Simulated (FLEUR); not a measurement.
# FeAgO2: which magnetic order is lowest, part 2 of 2

Wanted: the moments of FeAgO2 and the energy of each order that was tried.

FLEUR MaX-R8.1; PBE with U = 4.5 eV on Fe d; all-electron FLAPW, Dirac cores, scalar-relativistic bands.

So far. Step 2 (Run 1 (ferro +)): After 26 cycles the largest moment stands at 4.27 μB. Step 4 (Order 3, typed as antiferro q=(0,0,1/2) +-): It lies 23.2 meV a seeded atom under the first start, and its largest moment is 4.23 μB against 4.27 μB.

## Step 6: Start 5: no spin polarisation

A spinless run shows what the cell costs with no moments; under a U that can hold a penalty on part-filled orbitals beside the lost exchange.

The k list default-1 (kpts.xml, not shown) is a Γ-centred 10×10×10 mesh.

inp.xml reads:

```
<?xml version="1.0" encoding="UTF-8" standalone="no"?>
<fleurInput fleurInputVersion="0.39">
   <comment>
      FeAgO2
   </comment>
   <calculationSetup>
      <cutoffs Kmax="4.4" Gmax="13.2" GmaxXC="13.2" numbands="0"/>
      <scfLoop itmax="120" minDistance="0.0001" maxIterBroyd="15" imix="Anderson" alpha="0.05" precondParam="0.0" spinf="2.0" sdNocoIR="T"/>
      <coreElectrons ctail="T" frcor="F" kcrel="0" coretail_lmax="0"/>
      <xcFunctional name="pbe" relativisticCorrections="F"/>
      <magnetism jspins="1"/>
      <soc l_soc="F" theta="0.0" phi="0.0" spav="F"/>
      <expertModes spex="0" secvar="F"/>
      <geometryOptimization l_f="F" forcealpha="1.0" forcemix="BFGS" epsdisp="0.00001" epsforce="0.00001"/>
      <ldaU l_linMix="F" mixParam="0.05" spinf="1.0"/>
   </calculationSetup>
   <cell>
      <bzIntegration valenceElectrons="45.0" mode="hist" fermiSmearingEnergy="0.00183747">
         <kPointListSelection listName="default-1"/>
         <xi:include xmlns:xi="http://www.w3.org/2001/XInclude" href="kpts.xml"> </xi:include>
      </bzIntegration>
      <xi:include xmlns:xi="http://www.w3.org/2001/XInclude" href="sym.xml"> </xi:include>
      <bulkLattice scale="1.0">
         <bravaisMatrix>
            <row-1>    2.8715333326170325     1.6578805425142364    11.7100028855009892</row-1>
            <row-2>   -2.8715333326170325     1.6578805425142364    11.7100028855009892</row-2>
            <row-3>    0.0000000000000000    -3.3157610851985480    11.7100028854820923</row-3>
         </bravaisMatrix>
      </bulkLattice>
   </cell>
   <atomSpecies>
      <species name="Iron (Fe)" element="Fe" atomicNumber="26">
         <mtSphere radius="2.4" gridPoints="793" logIncrement="0.015"/>
         <atomicCutoffs lmax="10" lnonsphr="8"/>
         <electronConfig flipSpins="F">
            <coreConfig>(1s1/2) (2s1/2) (2p1/2) (2p3/2)</coreConfig>
            <valenceConfig>(3s1/2) (3p1/2) (3p3/2) (4s1/2) (3d3/2) (3d5/2)</valenceConfig>
            <stateOccupation state="(3d3/2)" spinUp="1.200000" spinDown="1.200000"/>
            <stateOccupation state="(3d5/2)" spinUp="1.800000" spinDown="1.800000"/>
         </electronConfig>
         <energyParameters s="4" p="4" d="3" f="4"/>
         <ldaU l="2" U="4.5" J="0.0" l_amf="F"/>
         <lo type="SCLO" l="0" n="3" eDeriv="0"/>
         <lo type="SCLO" l="1" n="3" eDeriv="0"/>
      </species>
      <species name="Silver (Ag)" element="Ag" atomicNumber="47">
         <mtSphere radius="2.45" gridPoints="811" logIncrement="0.016"/>
         <atomicCutoffs lmax="10" lnonsphr="8"/>
         <electronConfig flipSpins="F">
            <coreConfig>(1s1/2) (2s1/2) (2p1/2) (2p3/2) (3s1/2) (3p1/2) (3p3/2) (4s1/2) (3d3/2) (3d5/2)</coreConfig>
            <valenceConfig>(4p1/2) (4p3/2) (5s1/2) (4d3/2) (4d5/2)</valenceConfig>
            <stateOccupation state="(5s1/2)" spinUp="0.500000" spinDown="0.500000"/>
         </electronConfig>
         <energyParameters s="5" p="5" d="4" f="4"/>
         <lo type="SCLO" l="1" n="4" eDeriv="0"/>
      </species>
      <species name="Oxygen (O)" element="O" atomicNumber="8">
         <mtSphere radius="1.35" gridPoints="447" logIncrement="0.023"/>
         <atomicCutoffs lmax="6" lnonsphr="4"/>
         <electronConfig flipSpins="F">
            <coreConfig>(1s1/2)</coreConfig>
            <valenceConfig>(2s1/2) (2p1/2) (2p3/2)</valenceConfig>
            <stateOccupation state="(2p1/2)" spinUp="0.666667" spinDown="0.666667"/>
            <stateOccupation state="(2p3/2)" spinUp="1.333333" spinDown="1.333333"/>
         </electronConfig>
         <energyParameters s="2" p="2" d="3" f="4"/>
      </species>
   </atomSpecies>
   <atomGroups>
      <atomGroup species="Iron (Fe)">
         <relPos label="                   1">1.000/2.000 1.000/2.000 1.000/2.000</relPos>
         <force calculate="T" relaxXYZ="TTT"/>
      </atomGroup>
      <atomGroup species="Silver (Ag)">
         <relPos label="                   2">.0000000000 .0000000000 .0000000000</relPos>
         <force calculate="T" relaxXYZ="TTT"/>
      </atomGroup>
      <atomGroup species="Oxygen (O)">
         <relPos label="                   3">.1112000000 .1112000000 .1112000000</relPos>
         <relPos label="                   4">-.1112000000 -.1112000000 -.1112000000</relPos>
         <force calculate="T" relaxXYZ="TTT"/>
      </atomGroup>
   </atomGroups>
   <output dos="F" band="F" slice="F">
      <bandDOS minEnergy="-.5*Htr" maxEnergy="0.5*Htr" sigma="0.015" storeEVData="T"/>
      <plotting iplot="0" polar="F">
         <plot TwoD="T" vec1="  1.0  0.0  0.0" vec2="  0.0  1.0  0.0" vec3="  0.0  0.0  1.0" zero="  0.0  0.0  0.0" file="plot"/>
      </plotting>
      <moessbauerParams electricFieldGradient="F" isomerShift="F" coreHyperfine="F" valenceHyperfine="F"/>
   </output>
</fleurInput>
```

crystal.txt reads:

```
FeAgO2
&input film=F cartesian=F /
1.51954999999  0.87731260151  6.19666666670
-1.51954999999  0.87731260151  6.19666666670
0.00000000000  -1.75462520311  6.19666666669
1.8897261246
1.0 1.0 1.0

4
26 0.50000000000  0.50000000000  0.50000000000
47 0.00000000000  0.00000000000  0.00000000000
8 0.11120000000  0.11120000000  0.11120000000
8 0.88880000000  0.88880000000  0.88880000000

&kpt div1=10 div2=10 div3=10 gamma=T /
```

On the command line:

```console
$ OMP_NUM_THREADS=1 inpgen -f crystal.txt > inpgen.log  # inp.xml is then edited as shown
$ OMP_NUM_THREADS=1 mpirun -n 4 fleur_MPI > fleur.log
```

Wall time 2.4 min (4 MPI ranks of Arm Neoverse V2, shared host); peak memory 0.32 GiB.

Read from the output:

* free energy: -183416.0098 eV
* program's band gap on this mesh (in a metal only a level spacing): 0.01100 eV
* final state: non-magnetic (no spin polarisation)

It lies 2609 meV a seeded atom over the first start.

## Step 7: The states side by side

Free energies are divided by the number of seeded atoms, so that cells of unlike size compare. Wavevectors q in the names are fractions of the primitive cell's reciprocal vectors.

Orders:

```csv
start,final state,typed order kept,energy over the lowest (meV a seeded atom),largest sphere moment (μB),net moment (μB a primitive cell),mesh matched,CPU time (s)
ferro +,ferromagnetic,yes,23.21,4.273,5,yes,848.2
"antiferro q=(0,0,1/2) +-",antiferromagnetic,yes,0,4.234,0,yes,5891
no spin polarisation,non-magnetic,-,2632,0,0,yes,579.3
```

## Step 8: Results

| Quantity | Value |
| --- | --- |
| lowest state found | antiferromagnetic (typed antiferro q=(0,0,1/2) +-) |
| largest site spin moment | 4.23 μB |
| next finished state | ferromagnetic, 23.2 meV a seeded atom higher |
| spinless run over the lowest (under a U no clean measure of the moments) | 2632 meV a seeded atom |

The lowest state found is antiferromagnetic, reached from the start antiferro q=(0,0,1/2) +-, with moments up to 4.23 μB. The next finished state costs 23 meV a seeded atom. 2 starts gave no converged result and are missing from the ranking; a lower order may hide there. Under a U a spinless run can be left with part-filled orbitals, which the U penalises, or fall into a low-spin state, so its energy is no clean measure of what the moments gain. This is the lowest of 3 finished starts, no proof of the ground state.

[Logs and program files are shortened in this print: banners, set-up blocks, solver, clock and traceback lines can be left out without a mark of their own.]

[Logs are printed without paths, hosts, clocks, repeated set-up lines and the standing remarks that a program may print on its own settings, such as how far it seeks lower states.]

[Hosts, paths, dates, database ids (printed as entryN), source tags and the programs' standing remarks are cut or masked in the printed files.]

[Where a cell is said to come from a database of computed structures, the database is the Materials Project.]
